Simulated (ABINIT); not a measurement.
# A GW run on TlBiSe2 (R-3m) in ABINIT, with inputs changed

A base run on TlBiSe2 (R-3m), then changed inputs.

Program: ABINIT 10.8.3. Level of theory: LDA and many-body steps on it, plane waves. Results are calculated unless marked as measured.

## (1) The structure

It takes space group R-3m (No. 166, trigonal). The conventional cell has a = 4.282 Å, b = 4.282 Å, c = 22.755 Å, α = 90.00°, β = 90.00°, γ = 120.00°. Nearest to Tl lie 6 Se at 3.28 Å. Nearest to Bi lie 6 Se at 2.97 Å. Nearest to Se lie 3 Bi at 2.97 Å and 3 Tl at 3.28 Å. Farther neighbours and most contacts between anions are not listed.

The cell and positions are those that the Materials Project relaxed with its own functionals (PBE, PBE+U or r2SCAN), kept fixed. Spin-orbit coupling is left out unless a step names it.

## (2) Screening, 4×4×4 mesh, 104 bands, screening to 108.8 eV

This step: ABINIT 10.8.3; RPA screening on LDA, plane waves, norm-conserving pseudopotentials.

The RPA dielectric matrix is built and inverted for each q.

run.abi reads:

```
acell 3*1.0 Angstrom
rprim 
  2.141164201300 1.236201728000 7.584980690000
  -2.141164201300 1.236201728000 7.584980690000
  0.000000000000 -2.472403456000 7.584980690000
ntypat 3
znucl 81 83 34
natom 4
typat 1 2 3 3
xred 
  0.500000000000 0.500000000000 0.500000000000
  0.000000000000 0.000000000000 0.000000000000
  0.738803630000 0.738803630000 0.738803630000
  0.261196370000 0.261196370000 0.261196370000
pp_dirpath "pseudos"
pseudos "Tl.upf, Bi.upf, Se.upf"
ecut 39
ngkpt 4 4 4
nshiftk 1
shiftk 0 0 0
kptopt 1
chksymbreak 0
istwfk *1
occopt 1
irdwfk 1
optdriver 3
nband 104
ecuteps 4
inclvkb 2
awtr 1
symchi 1
indata_prefix "in"
outdata_prefix "out"
tmpdata_prefix "tmp"
```

Started as:

```sh
> OMP_NUM_THREADS=1 mpirun -n 16 abinit run.abi > log
```

The program printed:

```text
.Version 10.8.3 of ABINIT. v10.8.2 released Aug 2026.

 Symmetries : space group R-3 m (#166); Bravais hR (rhombohedral)
[... echo of the input left out ...]
== DATASET  1 ==================================================================
-   mpi_nproc: 16, omp_nthreads: 1 (-1 if OMP is not activated)

--- !DatasetInfo
iteration_state: {dtset: 1, }
dimensions: {natom: 4, nkpt: 13, mband: 104, nsppol: 1, nspinor: 1, nspden: 1, mpw: 9478, }
cutoff_energies: {ecut:  39.0, pawecutdg:  -1.0, }
electrons: {nelect:   6.00000000E+01, charge:   0.00000000E+00, occopt:   1.00000000E+00, tsmear:   1.00000000E-02, }

 SCREENING: Calculation of the susceptibility and dielectric matrices

 Based on a program developped by R.W. Godby, V. Olevano, G. Onida, and L. Reining.
 Incorporated in ABINIT by V. Olevano, G.-M. Rignanese, and M. Torrent.
.Using double precision arithmetic ; gwpc =  8

[... cell and pseudopotentials left out ...]
--------------------------------------------------------------------------------

 ==== K-mesh for the wavefunctions ====
 Number of points in the irreducible wedge :    13
[... list of points left out ...]
 Together with 12 symmetry operations and time-reversal symmetry
 yields    64 points in the full Brillouin Zone.

 ==== Q-mesh for the screening function ====
 Number of points in the irreducible wedge :    13
[... list of points left out ...]
 Together with 12 symmetry operations and time-reversal symmetry
 yields    64 points in the full Brillouin Zone.

 setmesh: FFT mesh size selected  =    60x   60x   60
          total number of points  =       216000

 vcoul_init : cutoff-mode = AUXILIARY_FUNCTION
 q-points for optical limit:   1
     1)      0.000010    0.000020    0.000030

- screening: taking advantage of time-reversal symmetry
- Maximum band index for partially occupied states nbvw = 30
- Remaining bands to be divided among processors   nbcw = 74
- Number of bands treated by each node ~4

 Number of electrons calculated from density =   60.0000; Expected =   60.0000
 average of density, n =  0.073809
 r_s =    1.4789
 omega_plasma =   26.2066 [eV]

 calculating chi0 at frequencies [eV] :
  1    0.000000E+00    0.000000E+00
  2    0.000000E+00    2.620658E+01

--------------------------------------------------------------------------------
  q-point number  1        q = ( 0.000000, 0.000000, 0.000000) [r.l.u.]
--------------------------------------------------------------------------------
[... chi0 elements left out ...]
 For q-point:  0.000010 0.000020 0.000030
  dielectric constant = 194.2185
  dielectric constant without local fields = 219.3560

  Average fulfillment of the sum rule on Im[epsilon] for q-point    1 :     50.96  [%]
[... wings left out ...]
  q-point number  2        q = ( 0.250000, 0.000000, 0.000000) [r.l.u.]
--------------------------------------------------------------------------------
[... chi0 elements left out ...]
  Average fulfillment of the sum rule on Im[epsilon] for q-point    2 :     59.57  [%]

 [... 11 further q-points ...]
```

Elapsed: 13 min, on 16 MPI ranks of AMD EPYC 7R43, shared host; peak memory 28 GiB; 2.9 h of CPU time.

Numbers from this step:

| Item | Value |
| --- | --- |
| ε∞ with local fields, on this mesh, along the program's q direction | 194.2 |
| the same without local fields | 219.4 |
| plasma frequency | 26.21 eV |
| plane waves in the screening matrix | 313 |

Local fields lower ε∞ by 11 %. The value itself is an artefact of the mesh, where one narrow direct gap carries too much weight.

## (3) Base

The self-energy is evaluated for the states that the input lists, and the levels follow from it, in one-shot runs by the linearised quasiparticle equation.

This step: G0W0 on LDA, plane waves, norm-conserving pseudopotentials.

run.abi: that of step 2 with these lines changed.

```diff
@@ -25,8 +25,15 @@
 irdwfk 1
-optdriver 3
+optdriver 4
 nband 104
+gwcalctyp 0
+ecutsigx 39
+symsigma 1
+nkptgw 1
+kptgw 
+  0.0000000000 0.0000000000 0.0000000000
+bdgw 
+  28 33
 ecuteps 4
-inclvkb 2
-awtr 1
-symchi 1
+irdscr 1
+ppmodel 1
 indata_prefix "in"
```

The program printed:

```text
.Version 10.8.3 of ABINIT. v10.8.2 released Aug 2026.

 Symmetries : space group R-3 m (#166); Bravais hR (rhombohedral)
[... echo of the input left out ...]
== DATASET  1 ==================================================================
-   mpi_nproc: 16, omp_nthreads: 1 (-1 if OMP is not activated)

--- !DatasetInfo
iteration_state: {dtset: 1, }
dimensions: {natom: 4, nkpt: 13, mband: 104, nsppol: 1, nspinor: 1, nspden: 1, mpw: 9478, }
cutoff_energies: {ecut:  39.0, pawecutdg:  -1.0, }
electrons: {nelect:   6.00000000E+01, charge:   0.00000000E+00, occopt:   1.00000000E+00, tsmear:   1.00000000E-02, }

 SIGMA: Calculation of the GW corrections

 Based on a program developped by R.W. Godby, V. Olevano, G. Onida, and L. Reining.
 Incorporated in ABINIT by V. Olevano, G.-M. Rignanese, and M. Torrent.
.Using double precision arithmetic ; gwpc =  8

[... cell and pseudopotentials left out ...]
--------------------------------------------------------------------------------

 ==== K-mesh for the wavefunctions ====
 Number of points in the irreducible wedge :    13
[... list of points left out ...]
 Together with 12 symmetry operations and time-reversal symmetry
 yields    64 points in the full Brillouin Zone.

 ==== Q-mesh for screening function ====
 Number of points in the irreducible wedge :    13
[... list of points left out ...]
 Together with 12 symmetry operations and time-reversal symmetry
 yields    64 points in the full Brillouin Zone.

 vcoul_init : cutoff-mode = AUXILIARY_FUNCTION
 q-points for optical limit:   1
     1)      0.000010    0.000020    0.000030
 setmesh: FFT mesh size selected  =    90x   90x   90
          total number of points  =       729000

 Number of electrons calculated from density =   60.0000; Expected =   60.0000
 average of density, n =  0.073809
 r_s =    1.4789
 omega_plasma =   26.2066 [eV]

 === KS Band Gaps ===
  >>>> For spin  1
   Minimum direct gap =   0.1041 [eV], located at k-point      :   0.0000  0.0000  0.0000
   Fundamental gap    =   0.1041 [eV], Top of valence bands at :   0.0000  0.0000  0.0000
                                       Bottom of conduction at :   0.0000  0.0000  0.0000
 SIGMA fundamental parameters:
 PLASMON POLE MODEL  1
 number of plane-waves for SigmaX                 9461
 number of plane-waves for SigmaC and W            313
 number of plane-waves for wavefunctions          9461
 number of bands                                   104
 number of independent spin polarizations            1
 number of spinorial components                      1
 number of k-points in IBZ                          13
 number of q-points in IBZ                          13
 number of symmetry operations                      12
 number of k-points in BZ                           64
 number of q-points in BZ                           64
 number of frequencies for dSigma/dE                 9
 frequency step for dSigma/dE [eV]                0.25
 number of omega for Sigma on real axis              0
 max omega for Sigma on real axis  [eV]           0.00
 zcut for avoiding poles [eV]                     0.10

 EPSILON^-1 parameters (SCR file):
 dimension of the eps^-1 matrix on file            313
 dimension of the eps^-1 matrix used               313
 number of plane-waves for wavefunctions          9461
 number of bands                                   104
 number of q-points in IBZ                          13
 number of frequencies                               2
 number of real frequencies                          1
 number of imag frequencies                          1

 matrix elements of self-energy operator (all in [eV])

 Perturbative Calculation

--- !SelfEnergy_ee
iteration_state: {dtset: 1, }
kpoint     : [   0.000,    0.000,    0.000, ]
spin       : 1
KS_gap     :    0.104
QP_gap     :    0.396
Delta_QP_KS:    0.292
data: !SigmaeeData |
     Band     E0 <VxcDFT>   SigX SigC(E0)      Z dSigC/dE  Sig(E)    E-E0       E
       28   2.412 -13.600 -16.581   2.540   0.772  -0.295 -13.941  -0.341   2.071
       29   2.412 -13.600 -16.581   2.540   0.772  -0.295 -13.941  -0.341   2.071
       30   3.655 -13.869 -15.307   1.140   0.785  -0.275 -14.103  -0.234   3.421
       31   3.759 -10.973  -8.668  -2.232   0.798  -0.253 -10.915   0.058   3.817
       32   5.277 -11.703  -8.978  -2.603   0.792  -0.263 -11.607   0.096   5.373
       33   5.277 -11.703  -8.978  -2.603   0.792  -0.263 -11.607   0.096   5.373

== END DATASET(S) ==============================================================
================================================================================

 -outvars: echo values of variables after computation  --------
           etotal      0.0000000000E+00
            nband         104
             nkpt          13
          spgroup         166
 [... the other variables as echoed above ...]

 Calculation completed.
```

Run time: 27 s. Hardware: 16 MPI ranks; peak memory 14 GiB.

This step gave:

```
G0W0 gap on the points computed              : 0.3960 eV
starting gap on the mesh                     : 0.1039 eV
k of the valence top                         : 0, 0, 0
k of the conduction bottom                   : 0, 0, 0
Z at the valence top                         : 0.785
Z at the conduction bottom                   : 0.798
least direct G0W0 gap on the computed points : 0.3960 eV
```

The gap on the mesh goes from 0.10 eV to 0.40 eV, a correction of +0.29 eV.

## (4) Smaller part of the screening matrix

run.abi: that of step 3 with these lines changed.

```diff
@@ -35,3 +35,3 @@
   28 33
-ecuteps 4
+ecuteps 2
 irdscr 1
```

The program printed:

```text
.Version 10.8.3 of ABINIT. v10.8.2 released Aug 2026.

 Symmetries : space group R-3 m (#166); Bravais hR (rhombohedral)
[... echo of the input left out ...]
== DATASET  1 ==================================================================
-   mpi_nproc: 16, omp_nthreads: 1 (-1 if OMP is not activated)

--- !DatasetInfo
iteration_state: {dtset: 1, }
dimensions: {natom: 4, nkpt: 13, mband: 104, nsppol: 1, nspinor: 1, nspden: 1, mpw: 9478, }
cutoff_energies: {ecut:  39.0, pawecutdg:  -1.0, }
electrons: {nelect:   6.00000000E+01, charge:   0.00000000E+00, occopt:   1.00000000E+00, tsmear:   1.00000000E-02, }

 SIGMA: Calculation of the GW corrections

 Based on a program developped by R.W. Godby, V. Olevano, G. Onida, and L. Reining.
 Incorporated in ABINIT by V. Olevano, G.-M. Rignanese, and M. Torrent.
.Using double precision arithmetic ; gwpc =  8

[... cell and pseudopotentials left out ...]
--------------------------------------------------------------------------------

 ==== K-mesh for the wavefunctions ====
 Number of points in the irreducible wedge :    13
[... list of points left out ...]
 Together with 12 symmetry operations and time-reversal symmetry
 yields    64 points in the full Brillouin Zone.

 ==== Q-mesh for screening function ====
 Number of points in the irreducible wedge :    13
[... list of points left out ...]
 Together with 12 symmetry operations and time-reversal symmetry
 yields    64 points in the full Brillouin Zone.

 vcoul_init : cutoff-mode = AUXILIARY_FUNCTION
 q-points for optical limit:   1
     1)      0.000010    0.000020    0.000030
 setmesh: FFT mesh size selected  =    90x   90x   90
          total number of points  =       729000

 Number of electrons calculated from density =   60.0000; Expected =   60.0000
[...]
number of k-points in BZ                           64
 number of q-points in BZ                           64
 number of frequencies for dSigma/dE                 9
 frequency step for dSigma/dE [eV]                0.25
 number of omega for Sigma on real axis              0
 max omega for Sigma on real axis  [eV]           0.00
 zcut for avoiding poles [eV]                     0.10

 EPSILON^-1 parameters (SCR file):
 dimension of the eps^-1 matrix on file            313
 dimension of the eps^-1 matrix used               111
 number of plane-waves for wavefunctions          9461
 number of bands                                   104
 number of q-points in IBZ                          13
 number of frequencies                               2
 number of real frequencies                          1
 number of imag frequencies                          1

 matrix elements of self-energy operator (all in [eV])

 Perturbative Calculation

--- !SelfEnergy_ee
iteration_state: {dtset: 1, }
kpoint     : [   0.000,    0.000,    0.000, ]
spin       : 1
KS_gap     :    0.104
QP_gap     :    0.372
Delta_QP_KS:    0.268
data: !SigmaeeData |
     Band     E0 <VxcDFT>   SigX SigC(E0)      Z dSigC/dE  Sig(E)    E-E0       E
       28   2.412 -13.600 -16.581   2.533   0.777  -0.287 -13.948  -0.348   2.065
       29   2.412 -13.600 -16.581   2.533   0.777  -0.287 -13.948  -0.348   2.065
       30   3.655 -13.869 -15.307   1.142   0.789  -0.267 -14.103  -0.234   3.421
       31   3.759 -10.973  -8.668  -2.261   0.800  -0.250 -10.938   0.035   3.794
       32   5.277 -11.703  -8.978  -2.618   0.794  -0.260 -11.618   0.085   5.362
       33   5.277 -11.703  -8.978  -2.618   0.794  -0.260 -11.618   0.085   5.362

== END DATASET(S) ==============================================================
================================================================================

 -outvars: echo values of variables after computation  --------
           etotal      0.0000000000E+00
            nband         104
             nkpt          13
          spgroup         166
 [... the other variables as echoed above ...]

 Calculation completed.
```

Elapsed: 24 s, on 16 MPI ranks; peak memory 13 GiB; 5.9 min of CPU time.

This step gave:

```yaml
g0w0_gap_on_the_points_computed: 0.3730 eV
starting_gap_on_the_mesh: 0.1039 eV
k_of_the_valence_top: 0, 0, 0
k_of_the_conduction_bottom: 0, 0, 0
z_at_the_valence_top: 0.789
z_at_the_conduction_bottom: 0.8
least_direct_g0w0_gap_on_the_computed_points: 0.3730 eV
```

## (5) No symmetry in the self-energy

run.abi: that of step 4 with these lines changed.

```diff
@@ -29,3 +29,3 @@
 ecutsigx 39
-symsigma 1
+symsigma 0
 nkptgw 1
@@ -35,3 +35,3 @@
   28 33
-ecuteps 2
+ecuteps 4
 irdscr 1
```

The program printed:

```text
.Version 10.8.3 of ABINIT. v10.8.2 released Aug 2026.

 Symmetries : space group R-3 m (#166); Bravais hR (rhombohedral)
[... echo of the input left out ...]
== DATASET  1 ==================================================================
-   mpi_nproc: 16, omp_nthreads: 1 (-1 if OMP is not activated)

--- !DatasetInfo
iteration_state: {dtset: 1, }
dimensions: {natom: 4, nkpt: 13, mband: 104, nsppol: 1, nspinor: 1, nspden: 1, mpw: 9478, }
cutoff_energies: {ecut:  39.0, pawecutdg:  -1.0, }
[...]
31   3.759 -10.973  -8.668  -2.232   0.798  -0.253 -10.915   0.058   3.817
       32   5.277 -11.703  -8.978  -2.603   0.792  -0.263 -11.607   0.096   5.373
       33   5.277 -11.703  -8.978  -2.603   0.792  -0.263 -11.607   0.096   5.373

== END DATASET(S) ==============================================================
================================================================================

 -outvars: echo values of variables after computation  --------
           etotal      0.0000000000E+00
            nband         104
             nkpt          13
          spgroup         166
 [... the other variables as echoed above ...]

 Calculation completed.
```

Run time: 1.9 min. Hardware: 16 MPI ranks; peak memory 14 GiB.

This step gave:

```yaml
g0w0_gap_on_the_points_computed: 0.3960 eV
starting_gap_on_the_mesh: 0.1039 eV
k_of_the_valence_top: 0, 0, 0
k_of_the_conduction_bottom: 0, 0, 0
least_direct_g0w0_gap_on_the_computed_points: 0.3960 eV
```

Against G0W0 in ABINIT (4×4×4 mesh, 104 bands, screening to 108.8 eV, Godby-Needs plasmon pole), the gap moves by +0.000 eV.

(Continued in part 2 of 2.)

[Paths, hosts, dates, memory and timing lines, banners, echoed tables and standing remarks are left out of the program output.]

[Logs are printed without paths, hosts, clocks, repeated set-up lines and the standing remarks that a program may print on its own settings, such as how far it seeks lower states.]

[Runs of the session that timed out or met a known fault of the program may be left out.]

[Hosts, paths, dates, database ids (printed as entryN), source tags and the programs' standing remarks are cut or masked in the printed files.]

[G0W0 gaps are taken among the corrected bands and points alone; a level outside them can change the order at an edge.]

[Where the unnamed code stands beside ABINIT at settings called matched, ABINIT's density can come from a denser mesh and the files from another edition; pairs whose starting gaps differed by over 0.03 eV were left out, so agreement reads better than it is.]
